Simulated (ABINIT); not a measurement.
# NiO2 (P-3m1): one start, several treatments of the self-energy, part 2 of 2

Wanted: the gap of NiO2 (P-3m1) under several approximations, with cost.

ABINIT 10.8.3.22 (patched build); LDA and many-body steps on it, plane waves. Known limits of the many-body steps: not at the basis limit; no spin polarisation; d states lean on the start; coarse k mesh.

So far. Step 5 (G0W0, Engel-Farid plasmon pole): Against G0W0 in ABINIT (3×3×2 mesh, 35 bands, screening to 114.3 eV, Godby-Needs plasmon pole), the gap moves by +0.105 eV. Step 6 (G0W0, Hybertsen-Louie plasmon pole): Against G0W0 in ABINIT (3×3×2 mesh, 35 bands, screening to 114.3 eV, Godby-Needs plasmon pole), the gap moves by +0.901 eV.

### 7. One-shot COHSEX

This step: one-shot COHSEX on LDA, plane waves, norm-conserving pseudopotentials.

The input, run.abi:

```
acell 3*1.0 Angstrom
rprim 
  2.798781865034 -0.000000000008 0.000000000000
  -1.399390932510 2.423816194775 0.000000000000
  0.000000000000 0.000000000000 4.618273000000
ntypat 2
znucl 28 8
natom 3
typat 1 2 2
xred 
  0.000000000000 0.000000000000 0.500000000000
  0.666666666667 0.333333333333 0.706039000000
  0.333333333333 0.666666666667 0.293961000000
pp_dirpath "pseudos"
pseudos "Ni.upf, O.upf"
ecut 45
ngkpt 3 3 2
nshiftk 1
shiftk 0 0 0
kptopt 1
chksymbreak 0
istwfk *1
occopt 1
irdwfk 1
optdriver 4
nband 35
gwcalctyp 7
ecutsigx 45
symsigma 1
nkptgw 3
kptgw 
  0.0000000000 0.0000000000 0.5000000000
  0.3333333333 0.0000000000 0.5000000000
  0.0000000000 0.0000000000 0.0000000000
bdgw 
  13 17
  14 17
  14 17
ecuteps 4.2
irdscr 1
indata_prefix "in"
outdata_prefix "out"
tmpdata_prefix "tmp"
```

Run with:

```bash
$ abinit run.abi > log
```

Numbers of over 12 decimals in the logs are rounded to 6 here.

Output:

```text
.Version 10.8.3.22 of ABINIT. v10.8.2 released Aug 2026.

 Symmetries : space group P-3 m 1 (#164); Bravais hP (primitive hexag.)
[... echo of the input left out ...]
== DATASET  1 ==================================================================
-   mpi_nproc: 1, omp_nthreads: -1 (-1 if OMP is not activated)

--- !DatasetInfo
iteration_state: {dtset: 1, }
dimensions: {natom: 3, nkpt: 6, mband: 35, nsppol: 1, nspinor: 1, nspden: 1, mpw: 3078, }
cutoff_energies: {ecut:  45.0, pawecutdg:  -1.0, }
[...]
Band     E0 <VxcDFT>   SigX SigC(E0)      Z dSigC/dE  Sig(E)    E-E0       E
[...]
16   5.048 -27.175 -23.374  -3.432   1.000   0.000 -26.806   0.369   5.417
       17   5.048 -27.175 -23.374  -3.432   1.000   0.000 -26.806   0.369   5.417

== END DATASET(S) ==============================================================
================================================================================

 -outvars: echo values of variables after computation  --------
           etotal      0.0000000000E+00
            nband          35
             nkpt           6
          spgroup         164
 [... the other variables as echoed above ...]

 Calculation completed.
```

Wall time 2.4 s (1 MPI rank of Arm Neoverse V2, shared host); peak memory 0.15 GiB.

Numbers from this step:

| Quantity | Value |
| --- | --- |
| quasiparticle gap on the points computed | 2.398 eV |
| starting gap on the mesh | 1.123 eV |
| k of the valence top | 0, 0, 0.5 |
| k of the conduction bottom | 0.3333, 0, 0.5 |
| least direct quasiparticle gap on the computed points | 3.031 eV |

Against G0W0 in ABINIT (3×3×2 mesh, 35 bands, screening to 114.3 eV, Godby-Needs plasmon pole), the gap moves by +0.393 eV.

### 8. One-shot Hartree-Fock

This step: one-shot Hartree-Fock on LDA, plane waves, norm-conserving pseudopotentials.

Edit run.abi of step 7 so:

```diff
@@ -25,4 +25,4 @@
 optdriver 4
-nband 35
-gwcalctyp 7
+nband 19
+gwcalctyp 5
 ecutsigx 45
@@ -38,4 +38,4 @@
   14 17
-ecuteps 4.2
-irdscr 1
+ixc_sigma 40
+fftgw 31
 indata_prefix "in"
```

Run with:

```bash
$ abinit run.abi > log
```

Output:

```text
.Version 10.8.3.22 of ABINIT. v10.8.2 released Aug 2026.

 Symmetries : space group P-3 m 1 (#164); Bravais hP (primitive hexag.)
[... echo of the input left out ...]
== DATASET  1 ==================================================================
-   mpi_nproc: 1, omp_nthreads: -1 (-1 if OMP is not activated)

--- !DatasetInfo
iteration_state: {dtset: 1, }
dimensions: {natom: 3, nkpt: 6, mband: 19, nsppol: 1, nspinor: 1, nspden: 1, mpw: 3078, }
cutoff_energies: {ecut:  45.0, pawecutdg:  -1.0, }
[...]
Band     E0 <VxcDFT>   SigX SigC(E0)      Z dSigC/dE  Sig(E)    E-E0       E
[...]
16   5.048 -27.175 -23.374   0.000   1.000   0.000 -23.374   3.801   8.849
       17   5.048 -27.175 -23.374   0.000   1.000   0.000 -23.374   3.801   8.849

== END DATASET(S) ==============================================================
================================================================================

 -outvars: echo values of variables after computation  --------
           etotal      0.0000000000E+00
            nband          19
             nkpt           6
          spgroup         164
 [... the other variables as echoed above ...]

 Calculation completed.
```

It took 2.2 s on 1 MPI rank; peak memory 0.14 GiB.

This step gave:

```
quasiparticle gap on the points computed              : 9.412 eV
starting gap on the mesh                              : 1.123 eV
k of the valence top                                  : 0, 0, 0
k of the conduction bottom                            : 0.3333, 0, 0.5
least direct quasiparticle gap on the computed points : 10.48 eV
```

Against G0W0 in ABINIT (3×3×2 mesh, 35 bands, screening to 114.3 eV, Godby-Needs plasmon pole), the gap moves by +7.407 eV.

### 9. The runs together

Times are wall times on 1 MPI rank of Arm Neoverse V2, shared host, good to a factor of about two. A run's time includes the screening step that it read.

| run | mesh | bands | screening cutoff (eV) | DFT gap (eV) | gap on the mesh (eV) | direct (eV) | ε∞ used | time |
| --- | --- | --- | --- | --- | --- | --- | --- | --- |
| G0W0, Godby-Needs plasmon pole | 3×3×2 | 35 | 114.3 | 1.123 | 2.005 | 2.527 | 9.43 | 9.3 s |
| G0W0, Engel-Farid plasmon pole | 3×3×2 | 35 | 114.3 | 1.123 | 2.110 | 2.651 | 9.43 | 8.4 s |
| G0W0, Hybertsen-Louie plasmon pole | 3×3×2 | 35 | 114.3 | 1.123 | 2.906 | 3.363 | 9.43 | 9.2 s |
| one-shot COHSEX | 3×3×2 | 35 | 114.3 | 1.123 | 2.398 | 3.031 | 9.43 | 7.9 s |
| one-shot Hartree-Fock | 3×3×2 | - | - | 1.123 | 9.412 | 10.477 | - | 2.2 s |

### 10. Summary of results

| Item | Value |
| --- | --- |
| G0W0, Godby-Needs plasmon pole | 2.005 eV |
| G0W0, Engel-Farid plasmon pole | 2.110 eV |
| G0W0, Hybertsen-Louie plasmon pole | 2.906 eV |
| one-shot COHSEX | 2.398 eV |
| one-shot Hartree-Fock | 9.412 eV |
| known limits | not at the basis limit; no spin polarisation; d states lean on the start; coarse k mesh |

In words: G0W0, Engel-Farid plasmon pole: +0.105 eV against G0W0, Godby-Needs plasmon pole. G0W0, Hybertsen-Louie plasmon pole: +0.901 eV against G0W0, Godby-Needs plasmon pole. One-shot COHSEX: +0.393 eV against G0W0, Godby-Needs plasmon pole. One-shot Hartree-Fock: +7.407 eV against G0W0, Godby-Needs plasmon pole. Bare exchange alone opens the gap to 9.41 eV; against G0W0, correlation takes back 7.41 eV. Bands and cutoff are finite, so the gap is not at the basis limit. The miss can reach some tenths of an eV and take either sign; the mesh is an error of its own. In the G0W0 runs levels were corrected at 3 k points alone, so a gap called «on the mesh» is the least over those, and an edge elsewhere would be missed. A denser mesh or path gives a starting gap of 0.87 eV: the GW mesh misses a band edge, so its gaps are not the fundamental one. The 3×3×2 mesh is coarse for this cell, which bears on the long-range parts of exchange and screening. The runs have no spin polarisation. For a closed low-spin shell that is the natural state; where a d or f shell is open it is a constraint, and the gap is then not the crystal's own. With d states at the gap, one-shot GW leans hard on its start.

[Paths, hosts, dates, memory and timing lines, banners, echoed tables and standing remarks are left out of the program output.]

[Logs are printed without paths, hosts, clocks, repeated set-up lines and the standing remarks that a program may print on its own settings, such as how far it seeks lower states.]

[Runs of the session that timed out or met a known fault of the program may be left out.]

[Hosts, paths, dates, database ids (printed as entryN), source tags and the programs' standing remarks are cut or masked in the printed files.]

[G0W0 gaps are taken among the corrected bands and points alone; a level outside them can change the order at an edge.]

[Where the unnamed code stands beside ABINIT at settings called matched, ABINIT's density can come from a denser mesh and the files from another edition; pairs whose starting gaps differed by over 0.03 eV were left out, so agreement reads better than it is.]
